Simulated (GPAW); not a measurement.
# Energy-loss spectra of AgI (Iodargyrite) at finite momentum

What would EELS show for AgI (Iodargyrite) at finite q? The cell comes from an older database entry, whose edges can differ from later determinations, mostly by under a per cent.

Calculated with GPAW 26.7.0; DFT, LDA, plane-wave PAW (GPAW data sets), scalar-relativistic, linear-response TDDFT with the ALDA kernel, finite momentum transfer.

The database entry behind the starting cell is an old determination (1935), so it need not match the best structure at ambient conditions.

**1. The structure**

The structure is hexagonal, space group P6_3mc (No. 186). Conventional cell: a = 4.590 Å, b = 4.590 Å, c = 7.520 Å, α = 90.00°, β = 90.00°, γ = 120.00°. I has 4 Ag at 2.78 to 2.82 Å nearest. Nearest to Ag lie 4 I at 2.78 to 2.82 Å. Farther neighbours and most contacts between anions are not listed.

As a file:

```
I Ag
1.0
     4.59000    0.00000    0.00000
    -2.29500    3.97506    0.00000
     0.00000    0.00000    7.52000
I Ag
2 2
Direct
  0.33333 0.66667 0.50000
  0.66667 0.33333 0.00000
  0.33333 0.66667 0.13000
  0.66667 0.33333 0.63000
```

**2. Ground state**

The self-consistent density comes first; it also tells whether there is a gap, which decides the occupations and the need for a Drude term.

This step: DFT, LDA, plane-wave PAW (GPAW data sets), scalar-relativistic, ground state (GPAW 26.7.0).

Contents of gs.py:

```python
from ase import Atoms
from ase.dft.bandgap import bandgap
from gpaw import GPAW, PW, FermiDirac

atoms = Atoms(['I', 'I', 'Ag', 'Ag'],
              cell=[[4.590000000017, 0.000000000000, 0.000000000000],
                    [-2.295000000008, 3.975056603385, 0.000000000000],
                    [0.000000000000, 0.000000000000, 7.520000000000]],
              scaled_positions=[[0.333333333333, 0.666666666667, 0.500000000000],
                                [0.666666666667, 0.333333333333, 0.000000000000],
                                [0.333333333333, 0.666666666667, 0.130000000000],
                                [0.666666666667, 0.333333333333, 0.630000000000]],
              pbc=[True, True, True])
atoms.calc = GPAW(mode=PW(400), xc='LDA', kpts={'size': (6, 6, 3), 'gamma': True},
                  occupations=FermiDirac(0.05), maxiter=150, txt='gs.txt')
print('energy (eV)', atoms.get_potential_energy())
print('Fermi level (eV)', atoms.calc.get_fermi_level())
print('valence electrons', atoms.calc.get_number_of_electrons())
print('gap (eV)', bandgap(atoms.calc, output=None)[0])
print('direct gap (eV)', bandgap(atoms.calc, direct=True, output=None)[0])
atoms.calc.write('gs.gpw')
```

On the command line:

```sh
$ OMP_NUM_THREADS=1 python gs.py
```

Numbers of over 12 decimals in the logs are rounded to 6 here.

The program printed:

```text
__  _  _
 | _ |_)|_||  |
 |__||  | ||/\| - 26.7.0

Versions:
  Python: 3.12.14
  ASE:    3.29.0
  Numpy:  2.5.5
  Scipy:  1.18.1
  Libxc:  7.0.0

Input parameters:
  mode=PW(ecut=400.0),
  kpts=MonkhorstPack(size=(6, 6, 3), gamma=True),
  maxiter=150,
  occupations=Occupations(name='fermi-dirac', width=0.05, fixmagmom=False),
  xc=XC(name='LDA')

Diagonalizing LCAO Hamiltonian
Converting LCAO to pw mode

            Ag
[...]
|         16 |        -0.334 |     2.000 |
|         17 |        -0.334 |     2.000 |
[...]
|         30 |         9.308 |     0.000 |
|         31 |         9.787 |     0.000 |

Gap: 1.088 eV
Transition (v -> c):
  (s=0, k=0, n=23, [0.00, 0.00, 0.00]) -> (s=0, k=0, n=24, [0.00, 0.00, 0.00])
No difference between direct/indirect transitions

--- standard output ---
energy (eV) -12.262320
Fermi level (eV) 3.267520
valence electrons 48.0
gap (eV) 1.088312
direct gap (eV) 1.088312
[key lines of the parts left out:]
Converged in 8 steps
Free energy:     -12.262321
dipole moment: (0.000014, 0.000040, -40.109783)  # |e|*Ang
```

It took 20 s on 1 thread of Arm Neoverse V2, shared host; peak memory 0.18 GiB.

This step gave:

- energy: -12.26 eV
- Fermi energy: 3.268 eV
- gap on the k-mesh: 1.088 eV
- direct gap on the mesh: 1.088 eV
- electrons: 48

There is a gap, 1.09 eV on this mesh (points off the mesh can give less).

**3. Bands for the response**

The response needs many more empty bands than the density does.

This step: DFT, LDA, plane-wave PAW (GPAW data sets), scalar-relativistic, bands at fixed density (GPAW 26.7.0).

Contents of nscf.py:

```python
from ase.dft.bandgap import bandgap
from gpaw import GPAW, FermiDirac

calc = GPAW('gs.gpw').fixed_density(kpts={'size': (10, 10, 4), 'gamma': True}, nbands=93, convergence={'bands': 87},
                                    occupations=FermiDirac(0.001), txt='nscf.txt')
print('gap (eV)', bandgap(calc, output=None)[0])
print('direct gap (eV)', bandgap(calc, direct=True, output=None)[0])
print('top band over the Fermi level (eV)', min(calc.get_eigenvalues(kpt=k)[86] for k in range(len(calc.get_ibz_k_points()))) - calc.get_fermi_level())
calc.write('full.gpw', mode='all')
```

On the command line:

```sh
$ OMP_NUM_THREADS=1 python nscf.py
```

The program printed:

```text
Diagonalizing LCAO Hamiltonian
Converting LCAO to pw mode
convergence criteria:
- Maximum integral of absolute [eigenst]ate change: 4e-08 eV^2 / valence electron
maximum number of iterations: 150

SCF iterations
|iter     |      energy | eigst |  dens |
|iter:   1||             | +3.46 |       |
|iter:   2||             | +2.25 |       |
|iter:   3||             | +1.27 |       |
[...]
|iter:  16||             | -7.07 |       |
|iter:  17||             | -7.28 |       |
|iter:  18||             | -7.42c|       |
SCF steps: 18
  __  _  _
 | _ |_)|_||  |
 |__||  | ||/\| - 26.7.0

Versions:
  Python: 3.12.14
  ASE:    3.29.0
  Numpy:  2.5.5
  Scipy:  1.18.1
  Libxc:  7.0.0

Input parameters:
  mode=PW(ecut=400.0),
  convergence={'bands': 87},
  gpts=array([24, 24, 35]),
  kpts=MonkhorstPack(size=(10, 10, 4), gamma=True),
  maxiter=150,
  nbands=93,
  occupations=Occupations(name='fermi-dirac', width=0.001, fixmagmom=False),
  parallel={},
  xc=XC(name='LDA')

--- standard output ---
gap (eV) 1.088312
direct gap (eV) 1.088312
top band over the Fermi level (eV) 30.343218
```

The job ended after 5.5 min (1 thread; peak memory 0.38 GiB).

**4. Loss with ALDA**

ALDA on top of RPA lets exchange and correlation respond too.

This step: DFT, LDA, plane-wave PAW (GPAW data sets), scalar-relativistic, linear-response TDDFT with the ALDA kernel, finite momentum transfer (GPAW 26.7.0).

Contents of eels.py:

```python
import numpy as np
from gpaw.response.df import DielectricFunction

df = DielectricFunction('full.gpw', frequencies={'type': 'nonlinear', 'domega0': 0.03, 'omega2': 8},
                        ecut=50,
                        eta=0.15,
                        nbands=87,
                        txt='df.txt')
for i, q_c in enumerate([[0.2000000000, 0.0000000000, 0.0000000000], [0.5000000000, 0.0000000000, 0.0000000000]]):
    df.get_eels_spectrum(xc='ALDA', q_c=np.array(q_c), filename=f'eels_{i}.csv')
```

On the command line:

```sh
$ OMP_NUM_THREADS=1 python eels.py
```

The program printed:

```text
Using integrator: PointIntegrator
NonLinearFrequencyDescriptor(from 0.000 to 87.150 eV, 528 points)
Nonperiodic BCs:  [False False False]
Using integrator: PointIntegrator
NonLinearFrequencyDescriptor(from 0.000 to 87.150 eV, 528 points)
Nonperiodic BCs:  [False False False]

Calculating chi0 body with:
    Ground state adapter containing:
    Number of spins: 1
    Number of kpoints: 400
    Number of irreducible kpoints: 50
    Number of completely occupied states: 24
    Number of partially occupied states: 24

    Linear response parametrization:
    q_c: [0.2, 0.0, 0.0]
    Number of frequency points: 528
    Planewave cutoff: 50.0
    Number of bands: 87
    Number of planewaves: 111
    Broadening (eta): 0.15

Integrating chi0 body.

Symmetries of q_c:
    Direct symmetries (Uq -> q): 2
    Indirect symmetries (TUq -> q): 0
In total 2 allowed symmetries.

220 groups of equivalent kpoints. 45.000000% reduction.

Integral kind: spectral function
```

It took 3 min on 1 thread; peak memory 1.3 GiB.

Read-outs, printed or worked out from the files:

```
centre of weight of the strongest loss peak in the window : 17.31 eV
```

The momentum lies along (0.87, 0.50, 0.00); shown as far as the bands summed reach, 30 eV. Loss function −Im 1/ε(q,E) against energy loss; read off at these points:

```tsv
energy loss (eV)	q = 0.32 Å⁻¹	q = 0.79 Å⁻¹
0.0	0	0
1.0	0.00270	0.00142
2.0	0.0213	0.00363
3.0	0.0420	0.0127
4.0	0.0822	0.0511
5.0	0.131	0.122
6.0	0.143	0.140
7.0	0.170	0.158
8.0	0.264	0.266
9.0	0.364	0.314
10.0	0.526	0.427
11.0	0.669	0.505
12.0	0.934	0.577
12.5	1.01	0.614
13.0	0.919	0.618
13.4	1.04	0.713
14.0	0.975	0.705
15.0	0.929	0.753
16.0	0.929	0.767
17.0	1.05	0.871
17.3	1.13	0.902
18.0	1.07	0.961
19.0	0.983	0.899
20.0	0.914	0.946
21.0	0.853	0.808
22.0	0.835	0.830
23.0	0.759	0.736
24.0	0.688	0.688
25.0	0.632	0.669
26.0	0.586	0.624
27.0	0.571	0.555
28.0	0.549	0.539
29.0	0.539	0.548
```

The most distinct maxima of the loss function −Im 1/ε(q,E) (q = 0.32 Å⁻¹) lie at 13.4 and 17.3 eV, the highest at 17.3 eV.

**5. Loss at finite momentum**

The inverse dielectric function at finite momentum is what electrons and inelastic X-rays measure.

This step: DFT, LDA, plane-wave PAW (GPAW data sets), scalar-relativistic, RPA, finite momentum transfer (GPAW 26.7.0).

Contents of eels.py:

```python
import numpy as np
from gpaw.response.df import DielectricFunction

df = DielectricFunction('full.gpw', frequencies={'type': 'nonlinear', 'domega0': 0.03, 'omega2': 8},
                        ecut=50,
                        eta=0.15,
                        nbands=87,
                        txt='df.txt')
for i, q_c in enumerate([[0.1000000000, 0.0000000000, 0.0000000000], [0.2000000000, 0.0000000000, 0.0000000000], [0.3000000000, 0.0000000000, 0.0000000000], [0.5000000000, 0.0000000000, 0.0000000000], [0.8000000000, 0.0000000000, 0.0000000000], [1.0000000000, 0.0000000000, 0.0000000000]]):
    df.get_eels_spectrum(xc='RPA', q_c=np.array(q_c), filename=f'eels_{i}.csv')
```

On the command line:

```sh
$ OMP_NUM_THREADS=1 python eels.py
```

The program printed:

```text
Using integrator: PointIntegrator
NonLinearFrequencyDescriptor(from 0.000 to 87.150 eV, 528 points)
Nonperiodic BCs:  [False False False]
Using integrator: PointIntegrator
NonLinearFrequencyDescriptor(from 0.000 to 87.150 eV, 528 points)
Nonperiodic BCs:  [False False False]

Calculating chi0 body with:
    Ground state adapter containing:
    Number of spins: 1
    Number of kpoints: 400
    Number of irreducible kpoints: 50
    Number of completely occupied states: 24
    Number of partially occupied states: 24

    Linear response parametrization:
    q_c: [0.1, 0.0, 0.0]
    Number of frequency points: 528
    Planewave cutoff: 50.0
    Number of bands: 87
    Number of planewaves: 109
    Broadening (eta): 0.15

Integrating chi0 body.

Symmetries of q_c:
    Direct symmetries (Uq -> q): 2
    Indirect symmetries (TUq -> q): 0
In total 2 allowed symmetries.

220 groups of equivalent kpoints. 45.000000% reduction.

Integral kind: spectral function
```

It took 7.8 min on 1 thread; peak memory 0.55 GiB.

The loss function −Im 1/ε(q,E) has structure finer than the step of the table below, so its rows give means over 2 eV, whole bins alone (the curve runs from 0 to 29.9 eV). Peaks (eV: height): q = 0.16 Å⁻¹ 13.5: 1.10, 17.4: 1.07; q = 0.32 Å⁻¹ 13.4: 1.03, 17.4: 1.05; q = 0.47 Å⁻¹ 17.4: 1.01; q = 0.79 Å⁻¹ 17.8: 0.912; q = 1.26 Å⁻¹ 25.0: 0.691.

The momentum lies along (0.87, 0.50, 0.00); shown as far as the bands summed reach, 30 eV. Loss function −Im 1/ε(q,E) against energy loss; means over each step:

```tsv
energy loss (eV)	q = 0.16 Å⁻¹	q = 0.32 Å⁻¹	q = 0.47 Å⁻¹	q = 0.79 Å⁻¹	q = 1.26 Å⁻¹
2	0.0318	0.0222	0.0119	0.00415	0.00570
4	0.0960	0.0849	0.0710	0.0477	0.0395
6	0.155	0.148	0.140	0.120	0.0949
8	0.279	0.274	0.258	0.219	0.157
10	0.535	0.520	0.493	0.401	0.255
12	0.923	0.855	0.752	0.524	0.311
14	0.991	0.942	0.870	0.661	0.333
16	0.913	0.901	0.878	0.741	0.408
18	1.01	0.996	0.973	0.869	0.535
20	0.845	0.869	0.885	0.868	0.637
22	0.791	0.786	0.779	0.774	0.667
24	0.688	0.674	0.665	0.666	0.652
26	0.573	0.568	0.570	0.599	0.643
28	0.550	0.536	0.524	0.525	0.586
```

**6. Results**

- centre of weight of the strongest loss peak in the window (loss with ALDA, q = 0.32 per Å): 17.3 eV

At q = 0.32 Å⁻¹ the loss function has distinct maxima near 12.5 eV, 13.4 eV and 17.3 eV. Heights and fine structure depend on the k-mesh and the broadening typed. Spin-orbit coupling is left out although heavy atoms are present. The window ends at 30 eV, and stronger loss can lie above it. Excitons are missing, and the LDA gap sets the onset of loss too low as a rule.

[Machine, clock and banner lines and Python warnings are left out of the logs.]

[Logs are printed without paths, hosts, clocks, repeated set-up lines and the standing remarks that a program may print on its own settings, such as how far it seeks lower states.]

[Hosts, paths, dates, database ids (printed as entryN), source tags and the programs' standing remarks are cut or masked in the printed files.]
